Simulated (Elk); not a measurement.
**TlBr: convergence and level of theory in optics**

Aim: to see which settings the spectrum of TlBr depends on, and what each costs.

Calculated with Elk 11.2.3 (patched build); DFT, LDA, all-electron APW+lo, Dirac cores, scalar-relativistic bands, independent-particle optical response without local fields.

## Step 1: Starting point

The structure is cubic, space group Pm-3m (No. 221). Conventional cell: a = 3.980 Å, b = 3.980 Å, c = 3.980 Å, α = 90.00°, β = 90.00°, γ = 90.00°. Nearest to Tl lie 8 Br at 3.45 Å. Nearest to Br lie 8 Tl at 3.45 Å. Farther neighbours and most contacts between anions are not listed.

## Step 2: Ground state

First the ground state: is it a metal or has it a gap?

This step: DFT, LDA, all-electron APW+lo, Dirac cores, scalar-relativistic bands, ground state (Elk 11.2.3 (patched build)).

The input, elk.in:

```
tasks
  0
  120

xctype
  3

nempty
  12

lorbcnd
  .true.

rgkmax
  7.0

swidth
  0.0018375

maxscl
  100

epsengy
  1e-05

sppath
  './'

avec
  7.521109976011 0.000000000000 0.000000000000
  0.000000000000 7.521109976011 0.000000000000
  0.000000000000 0.000000000000 7.521109976011

atoms
  2
  'Tl.in'
  1
  0.000000000000 0.000000000000 0.000000000000   0.000 0.000 0.000
  'Br.in'
  1
  0.500000000000 0.500000000000 0.500000000000   0.000 0.000 0.000

ngridk
  8 8 8
```

Command:

```sh
$ OMP_NUM_THREADS=4 elk
```

Numbers of over 12 decimals in the logs are rounded to 6 here.

Output:

```text
┌─────────────────────────┐
│ Elk code version 11.2.3 │
└─────────────────────────┘

All units are atomic (Hartree, Bohr, etc.)

┌─────────────────────────────────────────────────┐
│ Ground-state run starting from atomic densities │
└─────────────────────────────────────────────────┘

Lattice vectors :
   7.521109976       0.000000000       0.000000000
   0.000000000       7.521109976       0.000000000
   0.000000000       0.000000000       7.521109976

Reciprocal lattice vectors :
  0.8354066524       0.000000000       0.000000000
[...]
Charges :
 core                        :    80.00000000
 valence                     :    36.00000000
 interstitial                :    3.182949398
 muffin-tins (core leakage)
  species : 1 (Tl)
   atom 1                    :    79.38703267     (  0.2965826661E-04)
  species : 2 (Br)
   atom 1                    :    33.43001793     (  0.1703936529E-04)
 total in muffin-tins        :    112.8170506
 total calculated charge     :    116.0000302
 total charge                :    116.0000000
 error                       :   0.3017199002E-04

┌──────────────────────────────┐
│ Self-consistent loop stopped │
└──────────────────────────────┘

Wrote STATE.OUT
[key lines of the parts left out:]
total energy                :     -22880.970512967
```

Elapsed: 60 s, on 4 threads of Intel Xeon at 2.50GHz (Skylake/Cascade Lake), shared host; peak memory 0.1 GiB; 55 s of CPU time.

Read-outs, printed or worked out from the files:

| Item | Value |
| --- | --- |
| total energy | -22881 Ha |
| Fermi energy | 2.676 eV |
| DOS at the Fermi level | 2.73e-8 states/eV/cell |
| gap on the k-mesh | 1.671 eV |
| direct gap on the mesh | 1.671 eV |

There is a gap, 1.67 eV on this mesh (points off the mesh can give less), so no carriers' term is needed.

## Step 3: Independent particles

The spectrum is a sum over vertical transitions between filled and empty bands at the fixed density, so many empty bands are needed.

This step: DFT, LDA, all-electron APW+lo, Dirac cores, scalar-relativistic bands, independent-particle optical response without local fields (Elk 11.2.3 (patched build)).

Edit elk.in of step 2 so:

```diff
@@ -1,4 +1,6 @@
 tasks
-  0
-  120
+  121
+
+optcomp
+  1 1
 
@@ -17,9 +19,7 @@
 swidth
-  0.0018375
+  0.0055124
 
-maxscl
-  100
-
-epsengy
-  1e-05
+wplot
+  400 100 0
+  0.0 0.58799
```

Command:

```sh
$ OMP_NUM_THREADS=4 elk
```

Output:

```text
┌─────────────────────────────────┐
│ Elk code version 11.2.3 started │
└─────────────────────────────────┘

┌────────────────────┐
│ Current task : 121 │
└────────────────────┘

Info(dielectric):
 dielectric tensor written to EPSILON_ij.OUT
 optical conductivity written to SIGMA_ij.OUT
 for components
  i = 1, j = 1

┌──────────────────┐
│ Elk code stopped │
└──────────────────┘
```

Wall time 4.2 s (4 threads); peak memory 0.04 GiB; 7.7 s of CPU time.

Numbers from this step:

| Property | Result |
| --- | --- |
| electronic dielectric constant ε∞, mean over x, y and z (by symmetry where fewer were run) | 6.953 |
| main peak of Im epsilon, first axis | 4.699 eV |

Values under the direct gap are tails of Lorentzian lines. Table of Im ε, E ∥ x by photon energy; read off at these points:

| photon energy (eV) | Im ε, E ∥ x |
| --- | --- |
| 0.00 | 0 |
| 0.50 | 0.0538 |
| 1.00 | 0.137 |
| 1.50 | 0.542 |
| 2.00 | 0.593 |
| 2.50 | 2.39 |
| 3.00 | 5.07 |
| 3.50 | 4.89 |
| 4.00 | 9.32 |
| 4.50 | 11.3 |
| 4.68 | 12.8 |
| 5.00 | 8.94 |
| 5.50 | 7.44 |
| 6.00 | 4.91 |
| 6.50 | 4.19 |
| 7.00 | 3.78 |
| 7.50 | 2.72 |
| 8.00 | 1.93 |
| 8.32 | 3.43 |
| 8.50 | 3.00 |
| 9.00 | 3.01 |
| 9.50 | 2.89 |
| 10.00 | 2.22 |
| 10.50 | 1.31 |
| 11.00 | 1.47 |
| 11.50 | 1.43 |
| 12.00 | 1.49 |
| 12.50 | 1.40 |
| 13.00 | 1.60 |
| 13.50 | 1.71 |
| 14.00 | 1.15 |
| 14.50 | 1.34 |
| 15.00 | 1.08 |
| 15.50 | 1.19 |

The most distinct maxima of the Im ε, E ∥ x lie at 4.68 and 8.32 eV, the highest at 4.68 eV. 

## Step 4: RPA with local fields

The induced potential is part of this response.

This step: DFT, LDA, all-electron APW+lo, Dirac cores, scalar-relativistic bands, RPA, optical limit (Elk 11.2.3 (patched build)).

Edit elk.in of step 3 so:

```diff
@@ -1,3 +1,9 @@
 tasks
-  121
+  320
+
+fxctype
+  1
+
+gmaxrf
+  2.0
```

Command:

```sh
$ OMP_NUM_THREADS=4 elk
```

Output:

```text
┌─────────────────────────────────┐
│ Elk code version 11.2.3 started │
└─────────────────────────────────┘

┌────────────────────┐
│ Current task : 320 │
└────────────────────┘

Info(tddftlr):
 Dielectric tensor written to EPSILON_TDDFT_ij.OUT
 Inverse written to EPSINV_TDDFT_ij.OUT
 Macroscopic part written to EPSM_TDDFT_ij.OUT
 for components
  i = 1, j = 1

 Faraday angle parameters Δδ and Δβ written to FARADAY.OUT
 MOKE Kerr angle written to KERR_TDDFT.OUT
 Magnetic linear dichroism (MLD) spectrum written to MLD.OUT

 Note that the q-vector is zero and therefore the head of the
 tensor is a 3 × 3 matrix and the wings are 3 × ngrf matrices

┌──────────────────┐
│ Elk code stopped │
└──────────────────┘
```

It took 21 min on 4 threads; peak memory 0.12 GiB; 34 min of CPU time.

Numbers from this step:

| Property | Result |
| --- | --- |
| electronic dielectric constant ε∞, mean over x, y and z (by symmetry where fewer were run) | 6.045 |
| main peak of Im epsilon, first axis | 4.724 eV |

The runs together. Table of Im ε by photon energy; read off at these points:

| photon energy (eV) | base run | RPA with local fields |
| --- | --- | --- |
| 0.00 | 0 | - |
| 0.50 | 0.0538 | 0.0469 |
| 1.00 | 0.137 | 0.120 |
| 1.50 | 0.542 | 0.495 |
| 2.00 | 0.593 | 0.531 |
| 2.50 | 2.39 | 2.14 |
| 3.00 | 5.07 | 4.55 |
| 3.50 | 4.89 | 4.35 |
| 4.00 | 9.32 | 7.48 |
| 4.50 | 11.3 | 9.17 |
| 4.68 | 12.8 | 10.4 |
| 4.72 | 12.8 | 10.6 |
| 5.00 | 8.94 | 7.55 |
| 5.50 | 7.44 | 6.57 |
| 6.00 | 4.91 | 4.10 |
| 6.50 | 4.19 | 3.53 |
| 7.00 | 3.78 | 3.33 |
| 7.50 | 2.72 | 2.31 |
| 8.00 | 1.93 | 1.18 |
| 8.32 | 3.43 | 1.90 |
| 8.50 | 3.00 | 2.01 |
| 9.00 | 3.01 | 2.18 |
| 9.50 | 2.89 | 2.31 |
| 10.00 | 2.22 | 1.73 |
| 10.50 | 1.31 | 1.25 |
| 11.00 | 1.47 | 1.15 |
| 11.50 | 1.43 | 1.14 |
| 12.00 | 1.49 | 1.09 |
| 12.50 | 1.40 | 1.01 |
| 13.00 | 1.60 | 1.04 |
| 13.50 | 1.71 | 1.32 |
| 14.00 | 1.15 | 1.11 |
| 14.50 | 1.34 | 1.07 |
| 15.00 | 1.08 | 0.891 |
| 15.50 | 1.19 | 1.06 |

ε∞ goes from 6.95 to 6.04 and the main peak goes from 4.70 to 4.72 eV, at 21 times the base run's time with the bands' step included (this step alone took 21 min, against 4.2 s).

## Step 5: Bootstrap kernel

The bootstrap kernel takes its long-range strength from the dielectric function itself, with no typed parameter.

This step: DFT, LDA, all-electron APW+lo, Dirac cores, scalar-relativistic bands, linear-response TDDFT with the bootstrap kernel, optical limit (Elk 11.2.3 (patched build)).

Edit elk.in of step 4 so:

```diff
@@ -4,3 +4,3 @@
 fxctype
-  1
+  210
```

Command:

```sh
$ OMP_NUM_THREADS=4 elk
```

Output:

```text
┌─────────────────────────────────┐
│ Elk code version 11.2.3 started │
└─────────────────────────────────┘

┌────────────────────┐
│ Current task : 320 │
└────────────────────┘
Info(tddftlr): done 10 bootstrap iterations
 head of matrix v⁻¹⸍² f_xc v⁻¹⸍² :   0.1246578220
  multiplied by -4π gives α :   -1.566496391

Info(tddftlr):
 Dielectric tensor written to EPSILON_TDDFT_ij.OUT
 Inverse written to EPSINV_TDDFT_ij.OUT
 Macroscopic part written to EPSM_TDDFT_ij.OUT
 for components
  i = 1, j = 1

 Faraday angle parameters Δδ and Δβ written to FARADAY.OUT
 MOKE Kerr angle written to KERR_TDDFT.OUT
 Magnetic linear dichroism (MLD) spectrum written to MLD.OUT

 Note that the q-vector is zero and therefore the head of the
 tensor is a 3 × 3 matrix and the wings are 3 × ngrf matrices

┌──────────────────┐
│ Elk code stopped │
└──────────────────┘
```

The job ended after 24 min (4 threads; peak memory 0.13 GiB; 34 min of CPU time).

Read-outs, printed or worked out from the files:

| Item | Value |
| --- | --- |
| electronic dielectric constant ε∞, mean over x, y and z (by symmetry where fewer were run) | 6.663 |
| main peak of Im epsilon, first axis | 4.179 eV |

The runs together. The Im ε by photon energy; read off at these points:

| photon energy (eV) | RPA with local fields | bootstrap kernel |
| --- | --- | --- |
| 0.50 | 0.0469 | 0.0596 |
| 1.00 | 0.120 | 0.155 |
| 1.50 | 0.495 | 0.659 |
| 2.00 | 0.531 | 0.714 |
| 2.50 | 2.14 | 3.01 |
| 3.00 | 4.55 | 6.20 |
| 3.50 | 4.35 | 5.70 |
| 4.00 | 7.48 | 10.8 |
| 4.16 | 9.36 | 12.0 |
| 4.50 | 9.17 | 10.1 |
| 4.72 | 10.6 | 10.5 |
| 5.00 | 7.55 | 7.11 |
| 5.50 | 6.57 | 5.75 |
| 6.00 | 4.10 | 3.75 |
| 6.50 | 3.53 | 3.27 |
| 7.00 | 3.33 | 3.04 |
| 7.50 | 2.31 | 2.12 |
| 8.00 | 1.18 | 1.16 |
| 8.50 | 2.01 | 2.02 |
| 9.00 | 2.18 | 2.16 |
| 9.50 | 2.31 | 2.26 |
| 10.00 | 1.73 | 1.68 |
| 10.50 | 1.25 | 1.19 |
| 11.00 | 1.15 | 1.14 |
| 11.50 | 1.14 | 1.14 |
| 12.00 | 1.09 | 1.07 |
| 12.50 | 1.01 | 1.01 |
| 13.00 | 1.04 | 1.05 |
| 13.50 | 1.32 | 1.32 |
| 14.00 | 1.11 | 1.09 |
| 14.50 | 1.07 | 1.07 |
| 15.00 | 0.891 | 0.884 |
| 15.50 | 1.06 | 1.05 |

Against “RPA with local fields”: ε∞ goes from 6.04 to 6.66 and the main peak goes from 4.72 to 4.18 eV, at about the same cost with the bands' step included (this step alone took 24 min, against 21 min).

The Im ε (RPA with local fields) has its highest peak at 4.72 eV. 

## Step 6: Ground state with PBE

The potential changes, so the ground state is converged anew from the last density.

This step: DFT, PBE, all-electron APW+lo, Dirac cores, scalar-relativistic bands, ground state (Elk 11.2.3 (patched build)).

Edit elk.in of step 5 so:

```diff
@@ -1,15 +1,7 @@
 tasks
-  320
-
-fxctype
-  210
-
-gmaxrf
-  2.0
-
-optcomp
-  1 1
+  1
+  120
 
 xctype
-  3
+  20
 
@@ -25,7 +17,9 @@
 swidth
-  0.0055124
+  0.0018375
 
-wplot
-  400 100 0
-  0.0 0.58799
+maxscl
+  100
+
+epsengy
+  1e-05
```

Command:

```sh
$ OMP_NUM_THREADS=4 elk
```

Output:

```text
      :     -1770.8938715836
 electron-nuclear            :     -54062.498996337
 Hartree                     :      7248.2657433473
 Madelung                    :     -28788.660058047
 xc potential                :     -614.40004135409
 exchange                    :     -467.39133469493
 correlation                 :     -6.683264
 electron entropic           :    -0.44350240130456E-10
 total energy                :     -22891.172687466

Density of states at Fermi energy :   0.7290637757E-06
 (states/Hartree/unit cell)

[...]
Charges :
 core                        :    80.00000000
 valence                     :    36.00000000
 interstitial                :    3.154119282
 muffin-tins (core leakage)
  species : 1 (Tl)
   atom 1                    :    79.38651369     (  0.3634557304E-04)
  species : 2 (Br)
   atom 1                    :    33.45936703     (  0.2283974193E-04)
 total in muffin-tins        :    112.8458807
 total calculated charge     :    116.0000161
 total charge                :    116.0000000
 error                       :   0.1608039516E-04

┌──────────────────────────────┐
│ Self-consistent loop stopped │
└──────────────────────────────┘

Wrote STATE.OUT
[key lines of the parts left out:]
total energy                :     -22895.272759400
```

Run time: 32 s. Hardware: 4 threads; peak memory 0.12 GiB; 70 s of CPU time.

Read-outs, printed or worked out from the files:

| Item | Value |
| --- | --- |
| total energy | -22895 Ha |
| Fermi energy | 3.096 eV |
| DOS at the Fermi level | 4.54e-9 states/eV/cell |
| gap on the k-mesh | 1.860 eV |
| direct gap on the mesh | 1.860 eV |

With PBE the gap on the mesh is 1.86 eV, against 1.67 eV in the first ground state.

## Step 7: Functional PBE

The cell stays as it is, so only the potential changes with the functional.

This step: DFT, PBE, all-electron APW+lo, Dirac cores, scalar-relativistic bands, independent-particle optical response without local fields (Elk 11.2.3 (patched build)).

Edit elk.in of step 6 so:

```diff
@@ -1,4 +1,6 @@
 tasks
-  1
-  120
+  121
+
+optcomp
+  1 1
 
@@ -17,9 +19,7 @@
 swidth
-  0.0018375
+  0.0055124
 
-maxscl
-  100
-
-epsengy
-  1e-05
+wplot
+  400 100 0
+  0.0 0.58799
```

Command:

```sh
$ OMP_NUM_THREADS=4 elk
```

Output:

```text
┌─────────────────────────────────┐
│ Elk code version 11.2.3 started │
└─────────────────────────────────┘

Info(readinput): the functional depends on the density's gradient
 muffin-tin radial points multiplied by    2.00000
 (not where nrmtscf is given)

┌────────────────────┐
│ Current task : 121 │
└────────────────────┘

Info(dielectric):
 dielectric tensor written to EPSILON_ij.OUT
 optical conductivity written to SIGMA_ij.OUT
 for components
  i = 1, j = 1

┌──────────────────┐
│ Elk code stopped │
└──────────────────┘
```

Elapsed: 2.7 s, on 4 threads; peak memory 0.04 GiB; 8.6 s of CPU time.

Read-outs, printed or worked out from the files:

```
electronic dielectric constant ε∞, mean over x, y and z (by symmetry where fewer were run) : 6.494
main peak of Im epsilon, first axis                                                        : 4.834 eV
```

The runs together. Im ε against photon energy; read off at these points:

| photon energy (eV) | base run | functional PBE |
| --- | --- | --- |
| 0.00 | 0 | 0 |
| 0.50 | 0.0538 | 0.0418 |
| 1.00 | 0.137 | 0.0988 |
| 1.50 | 0.542 | 0.245 |
| 2.00 | 0.593 | 0.642 |
| 2.50 | 2.39 | 1.16 |
| 3.00 | 5.07 | 2.94 |
| 3.50 | 4.89 | 4.65 |
| 4.00 | 9.32 | 5.67 |
| 4.50 | 11.3 | 11.3 |
| 4.68 | 12.8 | 11.2 |
| 4.84 | 10.8 | 12.7 |
| 5.00 | 8.94 | 10.0 |
| 5.50 | 7.44 | 9.39 |
| 6.00 | 4.91 | 5.11 |
| 6.50 | 4.19 | 4.41 |
| 7.00 | 3.78 | 4.24 |
| 7.50 | 2.72 | 3.04 |
| 8.00 | 1.93 | 1.71 |
| 8.32 | 3.43 | 2.84 |
| 8.50 | 3.00 | 3.18 |
| 9.00 | 3.01 | 3.04 |
| 9.50 | 2.89 | 3.02 |
| 10.00 | 2.22 | 2.16 |
| 10.50 | 1.31 | 1.60 |
| 11.00 | 1.47 | 1.21 |
| 11.50 | 1.43 | 1.40 |
| 12.00 | 1.49 | 1.52 |
| 12.50 | 1.40 | 1.29 |
| 13.00 | 1.60 | 1.38 |
| 13.50 | 1.71 | 1.95 |
| 14.00 | 1.15 | 1.42 |
| 14.50 | 1.34 | 1.30 |
| 15.00 | 1.08 | 1.14 |
| 15.50 | 1.19 | 1.27 |

ε∞ goes from 6.95 to 6.49 and the main peak goes from 4.70 to 4.83 eV, in 54 % of the base run's time with the bands' step included (this step alone took 2.7 s, against 4.2 s). Some of the saving comes from restarting its ground state from the converged density.

## Step 8: Ground state with TB-mBJ

This step: DFT, mBJ, all-electron APW+lo, Dirac cores, scalar-relativistic bands, ground state (Elk 11.2.3 (patched build)).

Edit elk.in of step 7 so:

```diff
@@ -1,9 +1,10 @@
 tasks
-  121
-
-optcomp
-  1 1
+  1
+  120
 
 xctype
-  20
+  100 208 12
+
+metagga
+  .true.
 
@@ -19,7 +20,9 @@
 swidth
-  0.0055124
+  0.0018375
 
-wplot
-  400 100 0
-  0.0 0.58799
+maxscl
+  100
+
+epsengy
+  1e-05
```

Command:

```sh
$ OMP_NUM_THREADS=4 elk
```

Output:

```text
 7250.0185878982
 Madelung                    :     -28801.530367030
 xc potential                :     -630.77758404376
 exchange                    :      0.000000
 correlation                 :      0.000000
 electron entropic           :    -0.76575352736939E-11
 total energy                :     -22410.612691791

Density of states at Fermi energy :   0.1146382655E-06
 (states/Hartree/unit cell)

Estimated indirect band gap :   0.6869524841E-01
 from k-point 5 to k-point 5
Estimated direct band gap   :   0.6869524841E-01
[...]
valence                     :    36.00000000
 interstitial                :    3.020958754
 muffin-tins (core leakage)
  species : 1 (Tl)
   atom 1                    :    79.38847667     (  0.3711965534E-04)
  species : 2 (Br)
   atom 1                    :    33.59056458     (  0.2118412302E-04)
 total in muffin-tins        :    112.9790412
 total calculated charge     :    116.0000096
 total charge                :    116.0000000
 error                       :   0.9626265964E-05

Tran-Blaha '09 constant c :    1.277625385

┌──────────────────────────────┐
│ Self-consistent loop stopped │
└──────────────────────────────┘

Wrote STATE.OUT
[key lines of the parts left out:]
total energy                :     -22420.534350547
```

Run time: 4.1 min. Hardware: 4 threads; peak memory 0.28 GiB.

Numbers from this step:

| Property | Result |
| --- | --- |
| Fermi energy | 3.762 eV |
| DOS at the Fermi level | 2.00e-9 states/eV/cell |
| gap on the k-mesh | 2.789 eV |
| direct gap on the mesh | 2.789 eV |

With TB-mBJ the gap on the mesh is 2.79 eV, against 1.67 eV in the first ground state.

## Step 9: Functional TB-mBJ

The TB-mBJ potential is a meta-GGA potential fitted to gaps; it has no energy functional, so it serves for bands and spectra only.

This step: DFT, mBJ, all-electron APW+lo, Dirac cores, scalar-relativistic bands, independent-particle optical response without local fields (Elk 11.2.3 (patched build)).

Edit elk.in of step 8 so:

```diff
@@ -1,4 +1,6 @@
 tasks
-  1
-  120
+  121
+
+optcomp
+  1 1
 
@@ -20,9 +22,7 @@
 swidth
-  0.0018375
+  0.0055124
 
-maxscl
-  100
-
-epsengy
-  1e-05
+wplot
+  400 100 0
+  0.0 0.58799
```

Command:

```sh
$ OMP_NUM_THREADS=4 elk
```

Output:

```text
┌─────────────────────────────────┐
│ Elk code version 11.2.3 started │
└─────────────────────────────────┘

Info(readinput): parameters set by metagga option
 lmaxi : 2
 gmaxvr :    16.00000000
 nrmtscf :    3.000000000
 msmgmt : 4
 epspot :    1000000.000
 epsengy :   0.1000000000E-05
 rminall :   0.1000000000E-04

┌────────────────────┐
│ Current task : 121 │
└────────────────────┘

Info(dielectric):
 dielectric tensor written to EPSILON_ij.OUT
 optical conductivity written to SIGMA_ij.OUT
 for components
  i = 1, j = 1

┌──────────────────┐
│ Elk code stopped │
└──────────────────┘
```

The job ended after 3.2 s (4 threads; peak memory 0.06 GiB; 10 s of CPU time).

Read-outs, printed or worked out from the files:

```
electronic dielectric constant ε∞, mean over x, y and z (by symmetry where fewer were run) : 4.936
main peak of Im epsilon, first axis                                                        : 5.289 eV
```

TB-mBJ gaps from this build of Elk lie 0.1 to 0.25 eV off published all-electron values in test cases.

The runs together. Im ε against photon energy; read off at these points:

| photon energy (eV) | base run | functional TB-mBJ |
| --- | --- | --- |
| 0.00 | 0 | 0 |
| 0.50 | 0.0538 | 0.0166 |
| 1.00 | 0.137 | 0.0355 |
| 1.50 | 0.542 | 0.0600 |
| 2.00 | 0.593 | 0.0988 |
| 2.50 | 2.39 | 0.211 |
| 3.00 | 5.07 | 0.380 |
| 3.50 | 4.89 | 1.18 |
| 4.00 | 9.32 | 2.94 |
| 4.50 | 11.3 | 2.44 |
| 4.68 | 12.8 | 3.18 |
| 5.00 | 8.94 | 6.08 |
| 5.28 | 9.70 | 10.7 |
| 5.50 | 7.44 | 9.39 |
| 6.00 | 4.91 | 8.56 |
| 6.50 | 4.19 | 5.58 |
| 7.00 | 3.78 | 4.94 |
| 7.50 | 2.72 | 3.50 |
| 8.00 | 1.93 | 3.47 |
| 8.32 | 3.43 | 3.01 |
| 8.50 | 3.00 | 2.75 |
| 9.00 | 3.01 | 2.37 |
| 9.50 | 2.89 | 2.06 |
| 10.00 | 2.22 | 2.30 |
| 10.50 | 1.31 | 2.14 |
| 11.00 | 1.47 | 1.91 |
| 11.50 | 1.43 | 1.02 |
| 12.00 | 1.49 | 1.30 |
| 12.50 | 1.40 | 1.70 |
| 13.00 | 1.60 | 1.17 |
| 13.50 | 1.71 | 1.35 |
| 14.00 | 1.15 | 1.68 |
| 14.50 | 1.34 | 1.57 |
| 15.00 | 1.08 | 1.54 |
| 15.50 | 1.19 | 1.22 |

ε∞ goes from 6.95 to 4.94 and the main peak goes from 4.70 to 5.29 eV, at 3.8 times the base run's time with the bands' step included (this step alone took 3.2 s, against 4.2 s).

[end of part 1 of 2]

[Machine, clock and banner lines and Python warnings are left out of the logs.]

[Logs are printed without paths, hosts, clocks, repeated set-up lines and the standing remarks that a program may print on its own settings, such as how far it seeks lower states.]

[Hosts, paths, dates, database ids (printed as entryN), source tags and the programs' standing remarks are cut or masked in the printed files.]
